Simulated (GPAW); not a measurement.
# Optical spectrum of BaTiO3, level by level

Aim: to see which settings the spectrum of BaTiO3 depends on, and what each costs. The cell comes from an older database entry, whose edges can differ from later determinations, mostly by under a per cent.

Main program and level: GPAW 26.7.0; DFT, LDA, plane-wave PAW (GPAW data sets), scalar-relativistic, RPA, optical limit.

The database entry behind the starting cell differs from later determinations by our own check (c/a about 0.6 % short), so it need not match the best structure at ambient conditions.

## Step 1: Set-up

The structure is tetragonal, space group P4mm (No. 99). Conventional cell: a = 4.000 Å, b = 4.000 Å, c = 4.018 Å, α = 90.00°, β = 90.00°, γ = 90.00°. Ba has 12 O at 2.79 to 2.88 Å nearest. Nearest to Ti lie 6 O at 1.89 to 2.13 Å. Nearest to O lie 2 Ti at 2.00 Å and 4 Ba at 2.79 to 2.88 Å. Nearest to O lie 2 Ti at 1.89 to 2.13 Å and 4 Ba at 2.83 Å. Farther neighbours and most contacts between anions are not listed.

Structure file:

```
Ba Ti O
1.0
     3.99980    0.00000    0.00000
     0.00000    3.99980    0.00000
     0.00000    0.00000    4.01800
Ba Ti O
1 1 3
Direct
  0.00000 0.00000 0.00000
  0.50000 0.50000 0.49000
  0.00000 0.50000 0.51700
  0.50000 0.00000 0.51700
  0.50000 0.50000 0.01900
```

## Step 2: Ground state

The self-consistent density comes first; it also tells whether there is a gap, which decides the occupations and the need for a Drude term.

This step: DFT, LDA, plane-wave PAW (GPAW data sets), scalar-relativistic, ground state (GPAW 26.7.0).

Input file gs.py:

```python
from ase import Atoms
from ase.dft.bandgap import bandgap
from gpaw import GPAW, PW, FermiDirac

atoms = Atoms(['Ba', 'Ti', 'O', 'O', 'O'],
              cell=[[3.999800000000, 0.000000000000, 0.000000000000],
                    [0.000000000000, 3.999800000000, 0.000000000000],
                    [0.000000000000, 0.000000000000, 4.018000000000]],
              scaled_positions=[[0.000000000000, 0.000000000000, 0.000000000000],
                                [0.500000000000, 0.500000000000, 0.490000000000],
                                [0.000000000000, 0.500000000000, 0.517000000000],
                                [0.500000000000, 0.000000000000, 0.517000000000],
                                [0.500000000000, 0.500000000000, 0.019000000000]],
              pbc=[True, True, True])
atoms.calc = GPAW(mode=PW(500), xc='LDA', kpts={'size': (6, 6, 6), 'gamma': True},
                  occupations=FermiDirac(0.05), maxiter=150, txt='gs.txt')
print('energy (eV)', atoms.get_potential_energy())
print('Fermi level (eV)', atoms.calc.get_fermi_level())
print('valence electrons', atoms.calc.get_number_of_electrons())
print('gap (eV)', bandgap(atoms.calc, output=None)[0])
print('direct gap (eV)', bandgap(atoms.calc, direct=True, output=None)[0])
atoms.calc.write('gs.gpw')
```

Started as:

```sh
> OMP_NUM_THREADS=1 python gs.py
```

Numbers of over 12 decimals in the logs are rounded to 6 here.

Log:

```text
__  _  _
 | _ |_)|_||  |
 |__||  | ||/\| - 26.7.0

Versions:
  Python: 3.12.14
  ASE:    3.29.0
  Numpy:  2.5.5
  Scipy:  1.18.1
  Libxc:  7.0.0

Input parameters:
  mode=PW(ecut=500.0),
  kpts=MonkhorstPack(size=(6, 6, 6), gamma=True),
  maxiter=150,
  occupations=Occupations(name='fermi-dirac', width=0.05, fixmagmom=False),
  xc=XC(name='LDA')

Diagonalizing LCAO Hamiltonian
Converting LCAO to pw mode
   .---------.
[...]
|         26 |        12.235 |     0.000 |
|         27 |        14.411 |     0.000 |

Gap: 1.723 eV
Transition (v -> c):
  (s=0, k=39, n=19, [0.50, 0.50, 0.50]) -> (s=0, k=0, n=20, [0.00, 0.00, 0.00])
Direct/indirect transitions are different
Direct gap: 2.002 eV
Transition at: (s=0, k=0, n=19, [0.00, 0.00, 0.00])

--- standard output ---
energy (eV) -42.414423
Fermi level (eV) 8.190246
valence electrons 40.0
gap (eV) 1.722866
direct gap (eV) 2.002458
[key lines of the parts left out:]
Converged in 11 steps
Free energy:     -42.414423
dipole moment: (-35.365381, -35.365381, -33.846453)  # |e|*Ang
```

It took 33 s on 1 thread of Intel Xeon 6975P-C (Granite Rapids), shared host; peak memory 0.19 GiB.

Read-outs, printed or worked out from the files:

```
energy                 : -42.41 eV
Fermi energy           : 8.190 eV
gap on the k-mesh      : 1.723 eV
direct gap on the mesh : 2.002 eV
electrons              : 40
```

There is a gap, 1.72 eV on this mesh (points off the mesh can give less), so no carriers' term is needed.

## Step 3: Bands for the response

The response needs many more empty bands than the density does.

This step: DFT, LDA, plane-wave PAW (GPAW data sets), scalar-relativistic, bands at fixed density (GPAW 26.7.0).

Input file nscf.py:

```python
from ase.dft.bandgap import bandgap
from gpaw import GPAW, FermiDirac

calc = GPAW('gs.gpw').fixed_density(kpts={'size': (8, 8, 8), 'gamma': True}, nbands=49, convergence={'bands': 43},
                                    occupations=FermiDirac(0.001), txt='nscf.txt')
print('gap (eV)', bandgap(calc, output=None)[0])
print('direct gap (eV)', bandgap(calc, direct=True, output=None)[0])
print('top band over the Fermi level (eV)', min(calc.get_eigenvalues(kpt=k)[42] for k in range(len(calc.get_ibz_k_points()))) - calc.get_fermi_level())
calc.write('full.gpw', mode='all')
```

Started as:

```sh
> OMP_NUM_THREADS=1 python nscf.py
```

Log:

```text
Diagonalizing LCAO Hamiltonian
Converting LCAO to pw mode
convergence criteria:
- Maximum integral of absolute [eigenst]ate change: 4e-08 eV^2 / valence electron
maximum number of iterations: 150

SCF iterations
|iter     |      energy | eigst |  dens |
|iter:   1||             | +3.01 |       |
|iter:   2||             | +1.83 |       |
|iter:   3||             | +0.83 |       |
[...]
|iter:   9||             | -6.27 |       |
|iter:  10||             | -7.33 |       |
|iter:  11||             | -7.95c|       |
SCF steps: 11
  __  _  _
 | _ |_)|_||  |
 |__||  | ||/\| - 26.7.0

Versions:
  Python: 3.12.14
  ASE:    3.29.0
  Numpy:  2.5.5
  Scipy:  1.18.1
  Libxc:  7.0.0

Input parameters:
  mode=PW(ecut=500.0),
  convergence={'bands': 43},
  gpts=array([21, 21, 21]),
  kpts=MonkhorstPack(size=(8, 8, 8), gamma=True),
  maxiter=150,
  nbands=49,
  occupations=Occupations(name='fermi-dirac', width=0.001, fixmagmom=False),
  parallel={},
  xc=XC(name='LDA')

--- standard output ---
gap (eV) 1.722866
direct gap (eV) 2.002458
top band over the Fermi level (eV) 19.953288
```

Run time: 76 s. Hardware: 1 thread; peak memory 0.3 GiB.

## Step 4: Dielectric function, RPA

Transitions between filled and empty bands, summed over the zone, give the optical response, so mesh, band count and broadening shape it.

The induced potential is part of this response.

This step: DFT, LDA, plane-wave PAW (GPAW data sets), scalar-relativistic, RPA, optical limit (GPAW 26.7.0).

Input file df.py:

```python
from gpaw.response.df import DielectricFunction

df = DielectricFunction('full.gpw', frequencies={'type': 'nonlinear', 'domega0': 0.03, 'omega2': 8},
                        ecut=80,
                        eta=0.1,
                        nbands=43,
                        txt='df.txt')
for direction in ['x', 'z']:
    df.get_dielectric_function(xc='RPA', direction=direction, filename=f'df_{direction}.csv')
```

Started as:

```sh
> OMP_NUM_THREADS=1 python df.py
```

Log:

```text
Using integrator: PointIntegrator
NonLinearFrequencyDescriptor(from 0.000 to 79.533 eV, 519 points)
Nonperiodic BCs:  [False False False]
Using integrator: PointIntegrator
NonLinearFrequencyDescriptor(from 0.000 to 79.533 eV, 519 points)
Nonperiodic BCs:  [False False False]

Calculating chi0 body with:
    Ground state adapter containing:
    Number of spins: 1
    Number of kpoints: 512
    Number of irreducible kpoints: 75
    Number of completely occupied states: 20
    Number of partially occupied states: 20

    Linear response parametrization:
    q_c: [0.0, 0.0, 0.0]
[...]
Calculating chi0 optical extensions with:
    Ground state adapter containing:
    Number of spins: 1
    Number of kpoints: 512
    Number of irreducible kpoints: 75
    Number of completely occupied states: 20
    Number of partially occupied states: 20

    Linear response parametrization:
    Number of frequency points: 519
    Planewave cutoff: 80.0
    Number of bands: 43
    Number of planewaves: 93
    Broadening (eta): 0.1
Integrating chi0 head and wings.

Symmetries of q_c:
    Direct symmetries (Uq -> q): 8
    Indirect symmetries (TUq -> q): 8
In total 16 allowed symmetries.

75 groups of equivalent kpoints. 85.3515625% reduction.

Integral kind: spectral function wings
```

Wall time 26 s (1 thread); peak memory 0.5 GiB.

Read-outs, printed or worked out from the files:

- electronic dielectric constant ε∞, mean over x, y and z (by symmetry where fewer were run): 5.955
- main peak of Im epsilon, first axis: 4.037 eV

The Im ε has structure finer than the step of the table below, so its rows give means over 0.5 eV, whole bins alone (the curve runs from 0 to 15.0 eV). Peaks (eV: height): E ∥ x 4.02: 8.06, 7.27: 5.08, 9.02: 4.91; E ∥ z 4.02: 6.96, 6.39: 4.06, 7.27: 5.68, 9.02: 5.53, 10.45: 4.31.

Values under the direct gap are tails of Lorentzian lines. Table of Im ε by photon energy; means over each step:

```
photon energy (eV)   E ∥ x   E ∥ z
               0.5  0.0246  0.0176
               1.0  0.0577  0.0394
               1.5   0.126  0.0741
               2.0   0.553   0.181
               2.5    1.85   0.777
               3.0    3.49    1.97
               3.5    5.02    4.06
               4.0    7.13    6.20
               4.5    5.67    5.70
               5.0    3.70    4.17
               5.5    2.79    3.29
               6.0    2.98    3.08
               6.5    3.25    3.59
               7.0    4.34    4.56
               7.5    4.44    5.00
               8.0    3.91    4.22
               8.5    4.38    4.69
               9.0    4.63    5.01
               9.5    3.72    3.88
              10.0    3.76    3.73
              10.5    3.75    3.61
              11.0    2.74    2.70
              11.5    2.54    2.48
              12.0    1.87    1.91
              12.5    1.33    1.35
              13.0   0.954   0.960
              13.5   0.852   0.865
              14.0   0.895   0.896
              14.5    1.07    1.17
```

## Step 5: Bootstrap kernel with scissors of 0.5 eV

The bootstrap kernel takes its long-range strength from the dielectric function itself, with no typed parameter.

This step: DFT, LDA, plane-wave PAW (GPAW data sets), scalar-relativistic, linear-response TDDFT with the bootstrap kernel, optical limit (GPAW 26.7.0).

Input file df.py:

```python
from gpaw.response.df import DielectricFunction

df = DielectricFunction('full.gpw', frequencies={'type': 'nonlinear', 'domega0': 0.03, 'omega2': 8},
                        ecut=80,
                        eta=0.1,
                        nbands=43,
                        eshift=0.5,
                        txt='df.txt')
for direction in ['x']:
    df.get_dielectric_function(xc='Bootstrap', direction=direction, filename=f'df_{direction}.csv')
```

Started as:

```sh
> OMP_NUM_THREADS=1 python df.py
```

Log:

```text
Using integrator: PointIntegrator
NonLinearFrequencyDescriptor(from 0.000 to 79.533 eV, 519 points)
Nonperiodic BCs:  [False False False]
Using integrator: PointIntegrator
NonLinearFrequencyDescriptor(from 0.000 to 79.533 eV, 519 points)
Nonperiodic BCs:  [False False False]

Calculating chi0 body with:
    Ground state adapter containing:
    Number of spins: 1
    Number of kpoints: 512
    Number of irreducible kpoints: 75
    Number of completely occupied states: 20
    Number of partially occupied states: 20

    Linear response parametrization:
    q_c: [0.0, 0.0, 0.0]
[...]
Calculating chi0 optical extensions with:
    Ground state adapter containing:
    Number of spins: 1
    Number of kpoints: 512
    Number of irreducible kpoints: 75
    Number of completely occupied states: 20
    Number of partially occupied states: 20

    Linear response parametrization:
    Number of frequency points: 519
    Planewave cutoff: 80.0
    Number of bands: 43
    Number of planewaves: 93
    Broadening (eta): 0.1
Integrating chi0 head and wings.

Symmetries of q_c:
    Direct symmetries (Uq -> q): 8
    Indirect symmetries (TUq -> q): 8
In total 16 allowed symmetries.

75 groups of equivalent kpoints. 85.3515625% reduction.

Integral kind: spectral function wings
```

The job ended after 24 s (1 thread; peak memory 0.5 GiB).

Numbers from this step:

| Item | Value |
| --- | --- |
| electronic dielectric constant ε∞ along x | 6.474 |
| main peak of Im epsilon, first axis | 4.465 eV |

The Im ε has structure finer than the step of the table below, so its rows give means over 0.5 eV, whole bins alone (the curve runs from 0 to 15.0 eV). Peaks (eV: height): base run 4.02: 8.06, 7.27: 5.08, 9.02: 4.91; bootstrap kernel with scissors of 0.5 eV 3.94: 8.46, 4.47: 10.3, 7.73: 5.58.

The runs together. Table of Im ε by photon energy; means over each step:

```
photon energy (eV)  base run  bootstrap kernel with scissors of 0.5 eV
               0.5    0.0246                                    0.0227
               1.0    0.0577                                    0.0507
               1.5     0.126                                    0.0946
               2.0     0.553                                     0.197
               2.5      1.85                                     0.885
               3.0      3.49                                      3.11
               3.5      5.02                                      5.60
               4.0      7.13                                      7.46
               4.5      5.67                                      9.13
               5.0      3.70                                      5.80
               5.5      2.79                                      3.94
               6.0      2.98                                      3.05
               6.5      3.25                                      3.46
               7.0      4.34                                      3.80
               7.5      4.44                                      5.03
               8.0      3.91                                      4.67
               8.5      4.38                                      4.23
               9.0      4.63                                      4.56
               9.5      3.72                                      4.57
              10.0      3.76                                      3.63
              10.5      3.75                                      3.60
              11.0      2.74                                      3.46
              11.5      2.54                                      2.52
              12.0      1.87                                      2.32
              12.5      1.33                                      1.69
              13.0     0.954                                      1.23
              13.5     0.852                                     0.903
              14.0     0.895                                     0.828
              14.5      1.07                                     0.888
```

ε∞ along x goes from 6.09 to 6.47 and the main peak goes from 4.04 to 4.46 eV, at about the same cost with the bands' step included (this step alone took 24 s, against 26 s). Kernel and scissors change together here, so their effects are mixed. The two runs hold different numbers of directions, so their times don't compare closely.

## Step 6: Local-field cutoff, 15 eV

Local fields come from the short-wavelength part of the response; the cutoff sets how many plane waves describe it.

This step: DFT, LDA, plane-wave PAW (GPAW data sets), scalar-relativistic, RPA, optical limit (GPAW 26.7.0).

Input file df.py:

```python
from gpaw.response.df import DielectricFunction

df = DielectricFunction('full.gpw', frequencies={'type': 'nonlinear', 'domega0': 0.03, 'omega2': 8},
                        ecut=15,
                        eta=0.1,
                        nbands=43,
                        txt='df.txt')
for direction in ['z']:
    df.get_dielectric_function(xc='RPA', direction=direction, filename=f'df_{direction}.csv')
```

Started as:

```sh
> OMP_NUM_THREADS=1 python df.py
```

Log:

```text
Using integrator: PointIntegrator
NonLinearFrequencyDescriptor(from 0.000 to 79.533 eV, 519 points)
Nonperiodic BCs:  [False False False]
Using integrator: PointIntegrator
NonLinearFrequencyDescriptor(from 0.000 to 79.533 eV, 519 points)
Nonperiodic BCs:  [False False False]

Calculating chi0 body with:
    Ground state adapter containing:
    Number of spins: 1
    Number of kpoints: 512
    Number of irreducible kpoints: 75
    Number of completely occupied states: 20
    Number of partially occupied states: 20

    Linear response parametrization:
    q_c: [0.0, 0.0, 0.0]
[...]
Calculating chi0 optical extensions with:
    Ground state adapter containing:
    Number of spins: 1
    Number of kpoints: 512
    Number of irreducible kpoints: 75
    Number of completely occupied states: 20
    Number of partially occupied states: 20

    Linear response parametrization:
    Number of frequency points: 519
    Planewave cutoff: 15.0
    Number of bands: 43
    Number of planewaves: 7
    Broadening (eta): 0.1
Integrating chi0 head and wings.

Symmetries of q_c:
    Direct symmetries (Uq -> q): 8
    Indirect symmetries (TUq -> q): 8
In total 16 allowed symmetries.

75 groups of equivalent kpoints. 85.3515625% reduction.

Integral kind: spectral function wings
```

Run time: 19 s. Hardware: 1 thread; peak memory 0.3 GiB.

Read-outs, printed or worked out from the files:

```
main peak of Im epsilon, E along z        : 4.014 eV
electronic dielectric constant ε∞ along z : 5.997
```

The local-field cutoff is low, so local fields may not be converged.

The Im ε has structure finer than the step of the table below, so its rows give means over 0.5 eV, whole bins alone (the curve runs from 0 to 15.0 eV). Peaks (eV: height): base run 4.02: 6.96, 6.39: 4.06, 7.27: 5.68, 9.02: 5.53, 10.45: 4.31; local-field cutoff, 15 eV 4.02: 7.49, 6.39: 4.23, 7.27: 5.75, 9.02: 5.82, 10.38: 4.80.

The runs together. Im ε against photon energy; means over each step:

```
photon energy (eV)  base run  local-field cutoff, 15 eV
               0.5    0.0176                     0.0190
               1.0    0.0394                     0.0426
               1.5    0.0741                     0.0809
               2.0     0.181                      0.203
               2.5     0.777                      0.889
               3.0      1.97                       2.22
               3.5      4.06                       4.50
               4.0      6.20                       6.69
               4.5      5.70                       5.87
               5.0      4.17                       4.06
               5.5      3.29                       3.26
               6.0      3.08                       3.14
               6.5      3.59                       3.73
               7.0      4.56                       4.68
               7.5      5.00                       4.95
               8.0      4.22                       4.26
               8.5      4.69                       4.87
               9.0      5.01                       5.24
               9.5      3.88                       4.19
              10.0      3.73                       4.10
              10.5      3.61                       3.98
              11.0      2.70                       3.00
              11.5      2.48                       2.68
              12.0      1.91                       2.04
              12.5      1.35                       1.45
              13.0     0.960                       1.07
              13.5     0.865                      0.977
              14.0     0.896                      0.969
              14.5      1.17                       1.21
```

ε∞ along z goes from 5.69 to 6.00 and the main peak along z goes from 4.03 to 4.01 eV, at about the same cost with the bands' step included (this step alone took 19 s, against 26 s). The two runs hold different numbers of directions, so their times don't compare closely.

[end of part 1 of 2]

[Machine, clock and banner lines and Python warnings are left out of the logs.]

[Logs are printed without paths, hosts, clocks, repeated set-up lines and the standing remarks that a program may print on its own settings, such as how far it seeks lower states.]

[Hosts, paths, dates, database ids (printed as entryN), source tags and the programs' standing remarks are cut or masked in the printed files.]
